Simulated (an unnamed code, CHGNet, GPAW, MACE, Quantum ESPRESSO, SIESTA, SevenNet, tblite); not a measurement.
# Quantum ESPRESSO on CsCl-type MgTl, displaced supercell (54 atoms): settings compared

How far do other settings of Quantum ESPRESSO move the forces in CsCl-type MgTl, displaced supercell (54 atoms)? One run of the same program serves as the yardstick.

Program: Quantum ESPRESSO 7.5. Level of theory: the method is named at each step. Results are calculated unless marked as measured.

The database entry behind the starting cell differs from later determinations by our own check (0.1 to 0.3 % short, probably kX units), so it need not match the best structure at ambient conditions.

## (1) The structure

The cell holds 54 atoms: 27 Mg and 27 Tl. Its edges and angles: a = 10.884 Å, b = 10.884 Å, c = 10.884 Å, α = 90.0°, β = 90.0°, γ = 90.0°. It derives from MgTl (CsCl-type), repeated 3×3×3. CsCl-type MgTl (a = 3.628 Å), 3 x 3 x 3 conventional cells; every coordinate displaced by a Gaussian of 0.05 Å. Then every atom was moved at random, 0.03 Å r.m.s. a Cartesian component.

The yardstick, on the same geometry:

| Quantity | Value |
| --- | --- |
| method | Kohn-Sham DFT, PBE, SSSP efficiency 1.3.0 pseudopotentials, plane waves (Quantum ESPRESSO 7.5); sssp-pbe-1.3.0-efficiency, cutoffs 45/360 Ry, Γ point |
| r.m.s. force component | 0.128 eV/Å |
| longest force | 0.5535 eV/Å |
| pressure | 5.686 GPa |
| time | 1.8 min on 4 MPI ranks of Arm Neoverse V1, shared host |
| CPU time | 7.3 min |

## (2) PBE, sssp-1.3.0-efficiency, 25/200 Ry

Method: Kohn-Sham DFT, PBE, SSSP efficiency 1.3.0 pseudopotentials, plane waves.

Input file pw.in:

```
&control
  calculation = 'scf'
  pseudo_dir = './pseudo'
  outdir = './tmp'
  disk_io = 'none'
  tprnfor = .true.
  tstress = .true.
/
&system
  ibrav = 0
  nat = 54
  ntyp = 2
  ecutwfc = 25
  ecutrho = 200
  nosym = .true.
  occupations = 'smearing'
  smearing = 'fd'
  degauss = 0.003675
/
&electrons
  conv_thr = 2.7e-07
  electron_maxstep = 100
  mixing_beta = 0.2
  mixing_mode = 'local-TF'
  diagonalization = 'david'
/
ATOMIC_SPECIES
Mg 24.305 Mg.upf
Tl 204.380 Tl.upf
CELL_PARAMETERS angstrom
10.88400 0.00000 0.00000
0.00000 10.88400 0.00000
0.00000 0.00000 10.88400
ATOMIC_POSITIONS crystal
Mg 0.00055 0.00123 0.99534
Tl 0.16648 0.15948 0.16622
Mg 0.99965 0.99845 0.33590
Tl 0.16893 0.16894 0.49956
Mg 0.99977 0.00533 0.66844
Tl 0.16261 0.16754 0.83246
Mg 0.98917 0.32823 0.99688
Tl 0.15824 0.50399 0.15657
Mg 0.00504 0.33456 0.33120
Tl 0.15634 0.50281 0.49511
Mg 0.99928 0.33274 0.66690
Tl 0.16388 0.50498 0.83032
Mg 0.00171 0.66656 0.00104
Tl 0.16442 0.83144 0.17223
Mg 0.00128 0.65828 0.33558
Tl 0.16908 0.83661 0.50245
Mg 0.99766 0.66705 0.66857
Tl 0.17145 0.83859 0.83513
Mg 0.33810 0.00067 0.00020
Tl 0.50065 0.17438 0.15208
Mg 0.33775 0.00646 0.33014
Tl 0.50111 0.16691 0.49586
Mg 0.33668 0.99846 0.65822
Tl 0.50079 0.16731 0.85188
Mg 0.33258 0.33004 0.99295
Tl 0.49906 0.50829 0.17045
Mg 0.33510 0.33167 0.33050
Tl 0.50017 0.50664 0.49915
Mg 0.33598 0.33768 0.66686
Tl 0.48980 0.49529 0.82946
Mg 0.33412 0.67424 0.00042
Tl 0.49858 0.83485 0.16173
Mg 0.33822 0.65840 0.33346
Tl 0.49489 0.83473 0.50617
Mg 0.33761 0.66898 0.67115
Tl 0.49433 0.83455 0.82120
Mg 0.66888 0.00847 0.99656
Tl 0.83289 0.16979 0.15575
Mg 0.67013 0.99806 0.33247
Tl 0.83682 0.17243 0.50393
Mg 0.67405 0.99909 0.67054
Tl 0.83214 0.16378 0.82930
Mg 0.67059 0.33595 0.00024
Tl 0.83920 0.50070 0.16614
Mg 0.66549 0.32681 0.32997
Tl 0.82662 0.49869 0.50840
Mg 0.66095 0.32621 0.66066
Tl 0.83158 0.49661 0.84573
Mg 0.66598 0.66504 0.99507
Tl 0.82816 0.83607 0.17107
Mg 0.66979 0.66369 0.32759
Tl 0.83573 0.83413 0.49758
Mg 0.67057 0.66710 0.66688
Tl 0.83398 0.83373 0.83483
K_POINTS gamma
```

Run with:

```bash
$ OMP_NUM_THREADS=1 mpirun -np 2 pw.x -in pw.in > output.txt
```

Output:

```text
Program PWSCF
     gamma-point specific algorithms are used
     Parallelization info
     sticks:   dense  smooth     PW     G-vecs:    dense   smooth      PW
     Min        3372    1681    421               207960    73481    9161
     Max        3373    1684    424               207965    73484    9164
     Sum        6745    3365    845               415925   146965   18325
     bravais-lattice index     =            0
     lattice parameter (alat)  =      20.5678  a.u.
     unit-cell volume          =    8700.8604 (a.u.)^3
     number of atoms/cell      =           54
     number of atomic types    =            2
     number of electrons       =       405.00
     number of Kohn-Sham states=          244
     kinetic-energy cutoff     =      25.0000  Ry
     charge density cutoff     =     200.0000  Ry
     scf convergence threshold =      2.7E-07
     mixing beta               =       0.2000
     number of iterations used =            8  local-TF  mixing
     Exchange-correlation= SLA  PW   PBE  PBE
                           (   1   4   3   4   0   0   0)
     crystal axes: (cart. coord. in units of alat)
               a(1) = (   1.000000   0.000000   0.000000 )
               a(2) = (   0.000000   1.000000   0.000000 )
               a(3) = (   0.000000   0.000000   1.000000 )
     reciprocal axes: (cart. coord. in units 2 pi/alat)
               b(1) = (  1.000000  0.000000  0.000000 )
               b(2) = (  0.000000  1.000000  0.000000 )
               b(3) = (  0.000000  0.000000  1.000000 )
     PseudoPot. # 1 for Mg:
     Pseudo is Projector augmented-wave + core cor, Zval =  2.0
     PseudoPot. # 2 for Tl:
     Pseudo is Ultrasoft + core correction, Zval = 13.0
     atomic species   valence    mass     pseudopotential
     Mg                2.00    24.30500     Mg( 1.00)
     Tl               13.00   204.38000     Tl( 1.00)
     No symmetry found
   Cartesian axes
     number of k points=     1  Fermi-Dirac smearing, width (Ry)=  0.0037
                       cart. coord. in units 2pi/alat
        k(    1) = (   0.0000000   0.0000000   0.0000000), wk =   2.0000000
     Dense  grid:   207963 G-vectors     FFT dimensions: (  96,  96,  96)
     Smooth grid:    73483 G-vectors     FFT dimensions: (  72,  72,  72)
     Check: negative core charge=   -0.000003
     Initial potential from superposition of free atoms
     starting charge     404.8437, renormalised to     405.0000
     negative rho (up, down):  1.360E+00 0.000E+00
     Starting wfcs are  351 randomized atomic wfcs
     Self-consistent Calculation
     iteration #  1     ecut=    25.00 Ry     beta= 0.20
     Threshold (ethr) on eigenvalues was too large:
     Diagonalizing with lowered threshold
     negative rho (up, down):  1.356E+00 0.000E+00
     total energy              =   -4821.29438530 Ry
     estimated scf accuracy    <       0.36676645 Ry
     iteration #  2     ecut=    25.00 Ry     beta= 0.20
     negative rho (up, down):  1.343E+00 0.000E+00
     total energy              =   -4821.19285428 Ry
     estimated scf accuracy    <       0.26847816 Ry
     iteration #  3     ecut=    25.00 Ry     beta= 0.20
     negative rho (up, down):  1.351E+00 0.000E+00
     total energy              =   -4821.23042613 Ry
     estimated scf accuracy    <       0.00889331 Ry
     iteration #  4     ecut=    25.00 Ry     beta= 0.20
     c_bands:  1 eigenvalues not converged
     negative rho (up, down):  1.364E+00 0.000E+00
     total energy              =   -4821.23242975 Ry
     estimated scf accuracy    <       0.00652762 Ry
     iteration #  5     ecut=    25.00 Ry     beta= 0.20
     negative rho (up, down):  1.378E+00 0.000E+00
     total energy              =   -4821.23218087 Ry
     estimated scf accuracy    <       0.00268691 Ry
     iteration #  6     ecut=    25.00 Ry     beta= 0.20
[...]
total energy              =   -4821.23271919 Ry
     estimated scf accuracy    <       0.00035368 Ry
     iteration #  7     ecut=    25.00 Ry     beta= 0.20
[...]
total energy              =   -4821.23280949 Ry
     estimated scf accuracy    <       0.00010547 Ry
     iteration #  8     ecut=    25.00 Ry     beta= 0.20
[...]
total energy              =   -4821.23288923 Ry
     estimated scf accuracy    <       0.00001554 Ry
     iteration #  9     ecut=    25.00 Ry     beta= 0.20
[...]
total energy              =   -4821.23288749 Ry
     estimated scf accuracy    <       0.00000966 Ry
     iteration # 10     ecut=    25.00 Ry     beta= 0.20
[...]
total energy              =   -4821.23289152 Ry
     estimated scf accuracy    <       0.00000031 Ry
     iteration # 11     ecut=    25.00 Ry     beta= 0.20
     negative rho (up, down):  1.378E+00 0.000E+00
     End of self-consistent calculation
          k = 0.0000 0.0000 0.0000 (  9163 PWs)   bands (ev):
    -3.2058  -3.2033  -3.1871  -3.1803  -3.1781  -3.1705  -3.1616  -3.1516
    -3.1222  -3.1181  -3.1155  -3.1124  -3.1090  -3.1055  -3.1028  -3.1021
    -3.1001  -3.0954  -3.0929  -3.0913  -3.0907  -3.0897  -3.0878  -3.0850
    -3.0815  -3.0788  -3.0777  -3.0760  -3.0747  -3.0726  -3.0715  -3.0696
    -3.0687  -3.0672  -3.0663  -3.0646  -3.0619  -3.0610  -3.0605  -3.0579
    -3.0566  -3.0527  -3.0492  -3.0477  -3.0465  -3.0460  -3.0410  -3.0407
[...]
11.0205  11.0373  11.0637  11.1764  11.2081  11.2264  11.2364  11.2546
    11.2571  11.2831  11.2836  11.2910  11.3044  11.3321  11.3381  12.0119
    12.0186  12.0340  12.0522  12.0586  12.0628  12.0753  12.0803  12.0918
    12.3156  12.3272  12.3571  12.3630
     the Fermi energy is     8.0973 ev
!    total energy              =   -4821.23289425 Ry
     estimated scf accuracy    <       0.00000010 Ry
     smearing contrib. (-TS)   =      -0.04056774 Ry
     internal energy E=F+TS    =   -4821.19232650 Ry
     The total energy is F=E-TS. E is the sum of the following terms:
     one-electron contribution =    -928.72513520 Ry
     hartree contribution      =     768.89785185 Ry
     xc contribution           =   -1721.67002393 Ry
     ewald contribution        =   -2094.80333125 Ry
     one-center paw contrib.   =    -844.89168797 Ry
     convergence has been achieved in  11 iterations
     negative rho (up, down):  1.378E+00 0.000E+00
     Forces acting on atoms (cartesian axes, Ry/au):
     atom    1 type  1   force =    -0.00345214   -0.00119059    0.00433005
     atom    2 type  2   force =    -0.00232257    0.00092829   -0.00418961
     atom    3 type  1   force =    -0.00418072    0.00525181   -0.00017548
     atom    4 type  2   force =     0.00337897   -0.00182811    0.00028952
     atom    5 type  1   force =    -0.00208321   -0.00173770   -0.00298457
     atom    6 type  2   force =     0.00673101   -0.00163567    0.00028860
[...]
atom   52 type  2   force =     0.00496150   -0.00538205    0.00170826
     atom   53 type  1   force =    -0.00163316   -0.00078462    0.00246923
     atom   54 type  2   force =     0.00362062   -0.00594357   -0.00074690
     Total force =     0.063111     Total SCF correction =     0.000795
     Computing stress (Cartesian axis) and pressure
     negative rho (up, down):  1.378E+00 0.000E+00
          total   stress  (Ry/bohr**3)                   (kbar)     P=       31.03
   0.00020891   0.00000032  -0.00000414           30.73        0.05       -0.61
   0.00000032   0.00020620   0.00001377            0.05       30.33        2.03
  -0.00000414   0.00001377   0.00021766           -0.61        2.03       32.02
     Message from routine punch:
     Nothing written, as per user request (disk_io='none')
```

The job ended after 89 s (2 MPI ranks of Arm Neoverse V1, shared host; peak memory 1.1 GiB; 3 min of CPU time).

Banners, paths, timers and routine set-up lines are dropped from the logs unmarked, and long logs keep their key lines alone; longer cuts are marked.

Against the reference:

```yaml
r_m_s_force_component: 0.1275 eV/Å
r_m_s_difference_of_force_components: 0.914 meV/Å
longest_difference_of_force_vectors: 3.983 meV/Å
force_difference_over_r_m_s_force: 0.7138 %
slope_of_forces_against_the_reference_s: 0.9956
correlation_of_force_components: 1
pressure: 3.103 GPa
pressure_difference: -2.583 GPa
energy_less_the_same_level_run_s: 101.2 meV/atom
r_m_s_force_difference_from_the_same_level_run: 0.914 meV/Å
```

This is a coarse setting, run to see what it loses.

Length of the force difference by element (eV/Å):

| element | atoms | mean | most |
| --- | --- | --- | --- |
| Mg | 27 | 8.0e-4 | 0.0012 |
| Tl | 27 | 0.0019 | 0.004 |

A closer look about Tl24, which bears the longest force: 15 atoms, nearest first, numbered in the order of the input, with positions taken from that point.

| atom | x | y | z | distance (Å) | bonds | Fx | Fy | Fz (eV/Å) |
| --- | --- | --- | --- | --- | --- | --- | --- | --- |
| Tl24 | 0.00 | 0.00 | 0.00 | 0.00 | 14 | 0.007 | -0.098 | -0.543 |
| Mg37 | 1.83 | -1.73 | 1.57 | 2.97 | 14 | -0.017 | -0.288 | 0.062 |
| Mg25 | -1.83 | 1.77 | 1.54 | 2.97 | 14 | -0.187 | 0.228 | 0.204 |
| Mg19 | -1.77 | -1.81 | 1.61 | 3.01 | 14 | -0.131 | -0.044 | 0.050 |
| Mg43 | 1.85 | 1.84 | 1.61 | 3.06 | 14 | -0.130 | 0.126 | 0.000 |
| Mg47 | 1.74 | 1.73 | -2.08 | 3.22 | 14 | -0.006 | 0.103 | 0.137 |
| Tl20 | 0.00 | 0.08 | 3.27 | 3.27 | 14 | 0.043 | -0.059 | 0.414 |
| Mg29 | -1.79 | 1.85 | -2.01 | 3.27 | 14 | -0.109 | -0.155 | -0.095 |
| Mg41 | 1.89 | -1.83 | -1.97 | 3.29 | 14 | -0.216 | 0.111 | -0.115 |
| Mg23 | -1.79 | -1.84 | -2.11 | 3.32 | 14 | -0.052 | 0.330 | 0.140 |
| Tl30 | -0.12 | 3.57 | -0.24 | 3.58 | 14 | 0.262 | 0.075 | 0.199 |
| Tl42 | 3.61 | -0.04 | -0.25 | 3.61 | 14 | 0.102 | 0.067 | -0.002 |
| Tl36 | -0.07 | -3.62 | -0.33 | 3.64 | 14 | 0.207 | 0.029 | 0.254 |
| Tl6 | -3.68 | 0.00 | -0.21 | 3.69 | 14 | 0.173 | -0.042 | 0.007 |
| Tl22 | 0.00 | 0.00 | -3.87 | 3.87 | 14 | 0.074 | -0.093 | 0.101 |

Forces lie 0.71 % from the reference's, at 0.41 times its CPU time (on 2 against 4 cores).

Within one program, basis, potentials and functional, energies share a zero. Each run against its twin at the usual cutoff or grid and solver:

| run | twin | Δ energy (meV/atom) | Δ force, r.m.s. (meV/Å) | CPU time over the twin's |
| --- | --- | --- | --- | --- |
| QE PBE, sssp-1.3.0-efficiency, 25/200 Ry | sssp-1.3.0-efficiency, 45/360 Ry | 101 | 0.914 | 0.41 (this twin ran on 4 cores) |

## (3) Results

```yaml
force_difference_from_the_reference: QE PBE, sssp-1.3.0-efficiency, 25/200 Ry (coarse), 0.71 %
its_cpu_time: 3 min
```

What this shows: Runs with settings chosen to be coarse differ by 0.71 % (QE PBE, sssp-1.3.0-efficiency, 25/200 Ry). One electronic-structure run takes under half the reference's CPU time: QE PBE, sssp-1.3.0-efficiency, 25/200 Ry, at 0.71 % in 3 min against 7.3 min; its pressure misses by -2.6 GPa. In pressure, QE PBE, sssp-1.3.0-efficiency, 25/200 Ry misses by -2.6 GPa, at the same functional; a cutoff this low leaves a large Pulay stress. The reference's pressure holds the uncorrected Pulay stress of its 45 Ry basis, so small pressure differences, and their order, may be the reference's own error. The electron count is odd in QE PBE, sssp-1.3.0-efficiency, 45/360 Ry and QE PBE, sssp-1.3.0-efficiency, 25/200 Ry, and they have no spin polarisation, so the unpaired electron is spread evenly over both spins. The reference's pressure of 5.7 GPa says that the cell would expand at this level of theory. The electronic-structure runs sample only Γ, in a cell whose shortest periodic width is 11 Å, which is coarse for a cell with partly filled levels. Spin–orbit coupling is left out, which matters for the levels of the heavy elements.

[Also dropped from logs without a mark: logging warnings of Python, and SIESTA's first energy breakdown and zero terms.]

[Logs are printed without paths, hosts, clocks, repeated set-up lines and the standing remarks that a program may print on its own settings, such as how far it seeks lower states.]

[Hosts, paths, dates, database ids (printed as entryN), source tags and the programs' standing remarks are cut or masked in the printed files.]
